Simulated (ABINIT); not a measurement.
**HgS (P3_221): G0W0 with and without spin-orbit coupling**

Wanted: the effect of spin-orbit coupling on the quasiparticle gap of HgS (P3_221).

Program: ABINIT 10.8.3. Level of theory: PBE and many-body steps on it, plane waves. Results are calculated unless marked as measured.

## Step 1: Set-up

It takes space group P3_221 (No. 154, trigonal). The conventional cell has a = 4.431 Å, b = 4.431 Å, c = 9.746 Å, α = 90.00°, β = 90.00°, γ = 120.00°. Nearest to Hg lie 2 S at 2.39 Å. S has 2 Hg at 2.39 Å nearest. Farther neighbours and most contacts between anions are not listed.

The cell and positions are those that the Materials Project relaxed with its own functionals (PBE, PBE+U or r2SCAN), kept fixed. Spin-orbit coupling is left out unless a step names it.

## Step 2: Empty states on the mesh, 3×3×1 mesh, 138 bands

This step: ABINIT 10.8.3; DFT, PBE, plane waves, norm-conserving pseudopotentials.

The sums over transitions need many empty states on a uniform mesh; this step solves for them.

run.abi reads:

```
acell 3*1.0 Angstrom
rprim 
  4.430708136521 0.000000000020 0.000000000000
  -2.215354068278 3.837105802972 0.000000000000
  0.000000000000 0.000000000000 9.745591000000
ntypat 2
znucl 80 16
natom 6
typat 1 1 1 2 2 2
xred 
  0.241550000000 0.000000000000 0.666666666667
  0.758450000000 0.758450000000 -0.000000000000
  0.000000000000 0.241550000000 0.333333333333
  0.543488000000 0.000000000000 0.166666666667
  0.456512000000 0.456512000000 0.500000000000
  0.000000000000 0.543488000000 0.833333333333
pp_dirpath "pseudos"
pseudos "Hg.upf, S.upf"
ecut 29
ngkpt 3 3 1
nshiftk 1
shiftk 0 0 0
kptopt 1
chksymbreak 0
iscf -2
irdden 1
istwfk *1
nband 138
nbdbuf 12
tolwfr 1e-09
nstep 60
prtvol 0
indata_prefix "in"
outdata_prefix "out"
tmpdata_prefix "tmp"
```

Launch:

```console
$ OMP_NUM_THREADS=1 mpirun -n 3 abinit run.abi > log
```

Numbers of over 12 decimals in the logs are rounded to 6 here.

The program printed:

```text
.Version 10.8.3 of ABINIT. v10.8.2 released Aug 2026.

 Symmetries : space group P3_2 2 1 (#154); Bravais hP (primitive hexag.)
[... echo of the input left out ...]
== DATASET  1 ==================================================================
-   mpi_nproc: 3, omp_nthreads: 1 (-1 if OMP is not activated)

--- !DatasetInfo
iteration_state: {dtset: 1, }
dimensions: {natom: 6, nkpt: 3, mband: 138, nsppol: 1, nspinor: 1, nspden: 1, mpw: 8400, }
cutoff_energies: {ecut:  29.0, pawecutdg:  -1.0, }
[...]
1.34624    1.34624    1.35748    1.36067    1.36067    1.37126    1.37126    1.39095
   1.40174    1.40174    1.42282    1.42423    1.42858    1.42858    1.45885    1.45908
   1.46767    1.47389
 prteigrs : prtvol=0 or 1, do not print more k-points.

== END DATASET(S) ==============================================================
================================================================================

 -outvars: echo values of variables after computation  --------
            nband         138
             nkpt           3
          spgroup         154
 [... the other variables as echoed above ...]

 Calculation completed.
```

Run time: 35 s. Hardware: 3 MPI ranks of AMD EPYC 9R45, shared host; peak memory 0.36 GiB; 1.7 min of CPU time.

This step gave:

```yaml
gap: 1.694 eV
k_of_the_valence_top: 0, 0, 0
k_of_the_conduction_bottom: 0, 0, 0
least_direct_gap: 1.694 eV
k_points_computed: 3
lowest_point_of_the_top_converged_band_above_the_valence_top: 33.36 eV
```

On this mesh the gap is 1.694 eV.

The density comes from a self-consistent run that is not shown.

## Step 3: Screening, 3×3×1 mesh, 126 bands, screening to 95.2 eV

The RPA dielectric matrix is built and inverted for each q.

This step: RPA screening on PBE, plane waves, norm-conserving pseudopotentials.

Changes to run.abi since step 2:

```diff
@@ -24,10 +24,11 @@
 chksymbreak 0
-iscf -2
-irdden 1
 istwfk *1
-nband 138
-nbdbuf 12
-tolwfr 1e-09
-nstep 60
-prtvol 0
+occopt 1
+irdwfk 1
+optdriver 3
+nband 126
+ecuteps 3.5
+inclvkb 0
+awtr 1
+symchi 1
 indata_prefix "in"
```

Launch:

```console
$ OMP_NUM_THREADS=1 mpirun -n 4 abinit run.abi > log
```

The program printed:

```text
.Version 10.8.3 of ABINIT. v10.8.2 released Aug 2026.

 Symmetries : space group P3_2 2 1 (#154); Bravais hP (primitive hexag.)
[... echo of the input left out ...]
== DATASET  1 ==================================================================
-   mpi_nproc: 4, omp_nthreads: 1 (-1 if OMP is not activated)

--- !DatasetInfo
iteration_state: {dtset: 1, }
dimensions: {natom: 6, nkpt: 3, mband: 126, nsppol: 1, nspinor: 1, nspden: 1, mpw: 8400, }
cutoff_energies: {ecut:  29.0, pawecutdg:  -1.0, }
electrons: {nelect:   7.80000000E+01, charge:   0.00000000E+00, occopt:   1.00000000E+00, tsmear:   1.00000000E-02, }

 SCREENING: Calculation of the susceptibility and dielectric matrices

 Based on a program developped by R.W. Godby, V. Olevano, G. Onida, and L. Reining.
 Incorporated in ABINIT by V. Olevano, G.-M. Rignanese, and M. Torrent.
.Using double precision arithmetic ; gwpc =  8

[... cell and pseudopotentials left out ...]
--------------------------------------------------------------------------------

 ==== K-mesh for the wavefunctions ====
 Number of points in the irreducible wedge :     3
[... list of points left out ...]
 Together with  6 symmetry operations and time-reversal symmetry
 yields     9 points in the full Brillouin Zone.

 ==== Q-mesh for the screening function ====
 Number of points in the irreducible wedge :     3
[... list of points left out ...]
 Together with  6 symmetry operations and time-reversal symmetry
 yields     9 points in the full Brillouin Zone.

 setmesh: FFT mesh size selected  =    27x   27x   72
          total number of points  =        52488

 vcoul_init : cutoff-mode = AUXILIARY_FUNCTION
 q-points for optical limit:   1
     1)      0.000010    0.000020    0.000030

- screening: taking advantage of time-reversal symmetry
- Maximum band index for partially occupied states nbvw = 39
- Remaining bands to be divided among processors   nbcw = 87
- Number of bands treated by each node ~21

 Number of electrons calculated from density =   78.0000; Expected =   78.0000
 average of density, n =  0.069761
 r_s =    1.5070
 omega_plasma =   25.4778 [eV]

 calculating chi0 at frequencies [eV] :
  1    0.000000E+00    0.000000E+00
  2    0.000000E+00    2.547781E+01

--------------------------------------------------------------------------------
  q-point number  1        q = ( 0.000000, 0.000000, 0.000000) [r.l.u.]
--------------------------------------------------------------------------------
[... chi0 elements left out ...]
 For q-point:  0.000010 0.000020 0.000030
  dielectric constant =   6.7856
  dielectric constant without local fields =   8.3675

  Average fulfillment of the sum rule on Im[epsilon] for q-point    1 :     47.42  [%]
[... wings left out ...]
  q-point number  2        q = ( 0.333333, 0.000000, 0.000000) [r.l.u.]
--------------------------------------------------------------------------------
[... chi0 elements left out ...]
  Average fulfillment of the sum rule on Im[epsilon] for q-point    2 :     49.17  [%]

 [... 1 further q-points ...]
```

The job ended after 7.8 s (4 MPI ranks; peak memory 1 GiB; 31 s of CPU time).

This step gave:

```
ε∞ with local fields, on this mesh, along the program's q direction : 6.786
the same without local fields                                       : 8.367
plasma frequency                                                    : 25.48 eV
plane waves in the screening matrix                                 : 351
```

Local fields lower ε∞ by 19 %. On a Γ-centred mesh this coarse the value itself is usually too large, while a short band sum pulls it down.

## Step 4: Scalar-relativistic

The self-energy is evaluated for the states that the input lists, and the levels follow from it, in one-shot runs by the linearised quasiparticle equation.

This step: G0W0 on PBE, plane waves, norm-conserving pseudopotentials.

Changes to run.abi since step 3:

```diff
@@ -27,8 +27,15 @@
 irdwfk 1
-optdriver 3
+optdriver 4
 nband 126
+gwcalctyp 0
+ecutsigx 29
+symsigma 1
+nkptgw 1
+kptgw 
+  0.0000000000 0.0000000000 0.0000000000
+bdgw 
+  38 42
 ecuteps 3.5
-inclvkb 0
-awtr 1
-symchi 1
+irdscr 1
+ppmodel 1
 indata_prefix "in"
```

The program printed:

```text
.Version 10.8.3 of ABINIT. v10.8.2 released Aug 2026.

 Symmetries : space group P3_2 2 1 (#154); Bravais hP (primitive hexag.)
[... echo of the input left out ...]
== DATASET  1 ==================================================================
-   mpi_nproc: 4, omp_nthreads: 1 (-1 if OMP is not activated)

--- !DatasetInfo
iteration_state: {dtset: 1, }
dimensions: {natom: 6, nkpt: 3, mband: 126, nsppol: 1, nspinor: 1, nspden: 1, mpw: 8400, }
cutoff_energies: {ecut:  29.0, pawecutdg:  -1.0, }
electrons: {nelect:   7.80000000E+01, charge:   0.00000000E+00, occopt:   1.00000000E+00, tsmear:   1.00000000E-02, }

 SIGMA: Calculation of the GW corrections

 Based on a program developped by R.W. Godby, V. Olevano, G. Onida, and L. Reining.
 Incorporated in ABINIT by V. Olevano, G.-M. Rignanese, and M. Torrent.
.Using double precision arithmetic ; gwpc =  8

[... cell and pseudopotentials left out ...]
--------------------------------------------------------------------------------

 ==== K-mesh for the wavefunctions ====
 Number of points in the irreducible wedge :     3
[... list of points left out ...]
 Together with  6 symmetry operations and time-reversal symmetry
 yields     9 points in the full Brillouin Zone.

 ==== Q-mesh for screening function ====
 Number of points in the irreducible wedge :     3
[... list of points left out ...]
 Together with  6 symmetry operations and time-reversal symmetry
 yields     9 points in the full Brillouin Zone.

 vcoul_init : cutoff-mode = AUXILIARY_FUNCTION
 q-points for optical limit:   1
     1)      0.000010    0.000020    0.000030
 setmesh: FFT mesh size selected  =    36x   36x   90
          total number of points  =       116640

 Number of electrons calculated from density =   78.0000; Expected =   78.0000
 average of density, n =  0.069761
 r_s =    1.5070
 omega_plasma =   25.4778 [eV]

 === KS Band Gaps ===
  >>>> For spin  1
   Minimum direct gap =   1.6939 [eV], located at k-point      :   0.0000  0.0000  0.0000
   Fundamental gap    =   1.6939 [eV], Top of valence bands at :   0.0000  0.0000  0.0000
                                       Bottom of conduction at :   0.0000  0.0000  0.0000
 SIGMA fundamental parameters:
 PLASMON POLE MODEL  1
 number of plane-waves for SigmaX                 8355
 number of plane-waves for SigmaC and W            351
 number of plane-waves for wavefunctions          8355
 number of bands                                   126
 number of independent spin polarizations            1
 number of spinorial components                      1
 number of k-points in IBZ                           3
 number of q-points in IBZ                           3
 number of symmetry operations                       6
 number of k-points in BZ                            9
 number of q-points in BZ                            9
 number of frequencies for dSigma/dE                 9
 frequency step for dSigma/dE [eV]                0.25
 number of omega for Sigma on real axis              0
 max omega for Sigma on real axis  [eV]           0.00
 zcut for avoiding poles [eV]                     0.10

 EPSILON^-1 parameters (SCR file):
 dimension of the eps^-1 matrix on file            351
 dimension of the eps^-1 matrix used               351
 number of plane-waves for wavefunctions          8355
 number of bands                                   126
 number of q-points in IBZ                           3
 number of frequencies                               2
 number of real frequencies                          1
 number of imag frequencies                          1

 matrix elements of self-energy operator (all in [eV])

 Perturbative Calculation

--- !SelfEnergy_ee
iteration_state: {dtset: 1, }
kpoint     : [   0.000,    0.000,    0.000, ]
spin       : 1
KS_gap     :    1.694
QP_gap     :    2.778
Delta_QP_KS:    1.084
data: !SigmaeeData |
     Band     E0 <VxcDFT>   SigX SigC(E0)      Z dSigC/dE  Sig(E)    E-E0       E
       38   3.618 -14.141 -17.371   2.926   0.777  -0.288 -14.377  -0.236   3.382
       39   3.618 -14.141 -17.371   2.926   0.777  -0.288 -14.377  -0.236   3.382
       40   5.311 -14.417 -11.057  -2.299   0.799  -0.251 -13.569   0.848   6.160
       41   7.068 -11.663  -7.615  -3.110   0.810  -0.235 -10.904   0.760   7.827
       42   7.068 -11.663  -7.615  -3.110   0.810  -0.235 -10.904   0.760   7.827

== END DATASET(S) ==============================================================
================================================================================

 -outvars: echo values of variables after computation  --------
           etotal      0.0000000000E+00
            nband         126
             nkpt           3
          spgroup         154
 [... the other variables as echoed above ...]

 Calculation completed.
```

Run time: 4.6 s. Hardware: 4 MPI ranks; peak memory 0.84 GiB; 18 s of CPU time.

Numbers from this step:

```yaml
g0w0_gap_on_the_points_computed: 2.778 eV
starting_gap_on_the_mesh: 1.694 eV
k_of_the_valence_top: 0, 0, 0
k_of_the_conduction_bottom: 0, 0, 0
z_at_the_valence_top: 0.777
z_at_the_conduction_bottom: 0.799
least_direct_g0w0_gap_on_the_computed_points: 2.778 eV
```

The gap on the mesh goes from 1.69 eV to 2.78 eV, a correction of +1.08 eV.

## Step 5: Empty states on the mesh, 3×3×1 mesh, 276 bands

This step: DFT, PBE with spin-orbit coupling, plane waves, norm-conserving pseudopotentials.

Changes to run.abi since step 4:

```diff
@@ -19,2 +19,3 @@
 ecut 29
+nspinor 2
 ngkpt 3 3 1
@@ -24,18 +25,10 @@
 chksymbreak 0
+iscf -2
+irdden 1
 istwfk *1
-occopt 1
-irdwfk 1
-optdriver 4
-nband 126
-gwcalctyp 0
-ecutsigx 29
-symsigma 1
-nkptgw 1
-kptgw 
-  0.0000000000 0.0000000000 0.0000000000
-bdgw 
-  38 42
-ecuteps 3.5
-irdscr 1
-ppmodel 1
+nband 276
+nbdbuf 24
+tolwfr 1e-09
+nstep 60
+prtvol 0
 indata_prefix "in"
```

Launch:

```console
$ OMP_NUM_THREADS=1 mpirun -n 3 abinit run.abi > log
```

The program printed:

```text
.Version 10.8.3 of ABINIT. v10.8.2 released Aug 2026.

 Symmetries : space group P3_2 2 1 (#154); Bravais hP (primitive hexag.)
[... echo of the input left out ...]
== DATASET  1 ==================================================================
-   mpi_nproc: 3, omp_nthreads: 1 (-1 if OMP is not activated)

--- !DatasetInfo
iteration_state: {dtset: 1, }
dimensions: {natom: 6, nkpt: 3, mband: 276, nsppol: 1, nspinor: 2, nspden: 1, mpw: 8400, }
cutoff_energies: {ecut:  29.0, pawecutdg:  -1.0, }
[...]
1.39955    1.39955    1.40325    1.40325    1.42250    1.42250    1.42428    1.42428
   1.42878    1.42878    1.43002    1.43002    1.45893    1.45902    1.45955    1.46036
   1.46842    1.46950    1.47396    1.47523
 prteigrs : prtvol=0 or 1, do not print more k-points.

== END DATASET(S) ==============================================================
================================================================================

 -outvars: echo values of variables after computation  --------
            nband         276
             nkpt           3
          spgroup         154
 [... the other variables as echoed above ...]

 Calculation completed.
```

Elapsed: 4.6 min, on 3 MPI ranks; peak memory 0.56 GiB; 14 min of CPU time.

This step gave:

* gap: 1.701 eV
* k of the valence top: 0, 0, 0
* k of the conduction bottom: 0, 0, 0
* least direct gap: 1.701 eV
* k points computed: 3
* lowest point of the top converged band, above the valence top: 33.36 eV

On this mesh the gap is 1.701 eV.

The density comes from a self-consistent run that is not shown, made with spin-orbit coupling and fully relativistic files.

## Step 6: Screening, 3×3×1 mesh, 252 bands, screening to 95.2 eV

This step: RPA screening on PBE with spin-orbit coupling, plane waves, norm-conserving pseudopotentials.

Changes to run.abi since step 5:

```diff
@@ -25,10 +25,11 @@
 chksymbreak 0
-iscf -2
-irdden 1
 istwfk *1
-nband 276
-nbdbuf 24
-tolwfr 1e-09
-nstep 60
-prtvol 0
+occopt 1
+irdwfk 1
+optdriver 3
+nband 252
+ecuteps 3.5
+inclvkb 0
+awtr 1
+symchi 1
 indata_prefix "in"
```

Launch:

```console
$ OMP_NUM_THREADS=1 mpirun -n 4 abinit run.abi > log
```

The program printed:

```text
.Version 10.8.3 of ABINIT. v10.8.2 released Aug 2026.

 Symmetries : space group P3_2 2 1 (#154); Bravais hP (primitive hexag.)
[... echo of the input left out ...]
== DATASET  1 ==================================================================
-   mpi_nproc: 4, omp_nthreads: 1 (-1 if OMP is not activated)

--- !DatasetInfo
iteration_state: {dtset: 1, }
dimensions: {natom: 6, nkpt: 3, mband: 252, nsppol: 1, nspinor: 2, nspden: 1, mpw: 8400, }
cutoff_energies: {ecut:  29.0, pawecutdg:  -1.0, }
electrons: {nelect:   7.80000000E+01, charge:   0.00000000E+00, occopt:   1.00000000E+00, tsmear:   1.00000000E-02, }

 SCREENING: Calculation of the susceptibility and dielectric matrices

 Based on a program developped by R.W. Godby, V. Olevano, G. Onida, and L. Reining.
 Incorporated in ABINIT by V. Olevano, G.-M. Rignanese, and M. Torrent.
.Using double precision arithmetic ; gwpc =  8

[... cell and pseudopotentials left out ...]
--------------------------------------------------------------------------------

 ==== K-mesh for the wavefunctions ====
 Number of points in the irreducible wedge :     3
[... list of points left out ...]
 Together with  6 symmetry operations and time-reversal symmetry
 yields     9 points in the full Brillouin Zone.

 ==== Q-mesh for the screening function ====
 Number of points in the irreducible wedge :     3
[... list of points left out ...]
 Together with  6 symmetry operations and time-reversal symmetry
 yields     9 points in the full Brillouin Zone.

 setmesh: FFT mesh size selected  =    27x   27x   72
          total number of points  =        52488

 vcoul_init : cutoff-mode = AUXILIARY_FUNCTION
 q-points for optical limit:   1
     1)      0.000010    0.000020    0.000030

- screening: taking advantage of time-reversal symmetry
- Maximum band index for partially occupied states nbvw = 78
- Remaining bands to be divided among processors   nbcw = 174
- Number of bands treated by each node ~43

 Number of electrons calculated from density =   78.0000; Expected =   78.0000
 average of density, n =  0.069761
 r_s =    1.5070
 omega_plasma =   25.4778 [eV]

 calculating chi0 at frequencies [eV] :
  1    0.000000E+00    0.000000E+00
  2    0.000000E+00    2.547781E+01

--------------------------------------------------------------------------------
  q-point number  1        q = ( 0.000000, 0.000000, 0.000000) [r.l.u.]
--------------------------------------------------------------------------------
[... chi0 elements left out ...]
 For q-point:  0.000010 0.000020 0.000030
  dielectric constant =   6.8522
  dielectric constant without local fields =   8.4194

  Average fulfillment of the sum rule on Im[epsilon] for q-point    1 :     47.53  [%]
[... wings left out ...]
  q-point number  2        q = ( 0.333333, 0.000000, 0.000000) [r.l.u.]
--------------------------------------------------------------------------------
[... chi0 elements left out ...]
  Average fulfillment of the sum rule on Im[epsilon] for q-point    2 :     50.35  [%]

 [... 1 further q-points ...]
```

It took 63 s on 4 MPI ranks; peak memory 3 GiB; 4.2 min of CPU time.

This step gave:

- ε∞ with local fields, on this mesh, along the program's q direction: 6.852
- the same without local fields: 8.419
- plasma frequency: 25.48 eV
- plane waves in the screening matrix: 351

(Continued in part 2 of 2.)

[Paths, hosts, dates, memory and timing lines, banners, echoed tables and standing remarks are left out of the program output.]

[Logs are printed without paths, hosts, clocks, repeated set-up lines and the standing remarks that a program may print on its own settings, such as how far it seeks lower states.]

[Runs of the session that timed out or met a known fault of the program may be left out.]

[Hosts, paths, dates, database ids (printed as entryN), source tags and the programs' standing remarks are cut or masked in the printed files.]

[G0W0 gaps are taken among the corrected bands and points alone; a level outside them can change the order at an edge.]

[Where the unnamed code stands beside ABINIT at settings called matched, ABINIT's density can come from a denser mesh and the files from another edition; pairs whose starting gaps differed by over 0.03 eV were left out, so agreement reads better than it is.]
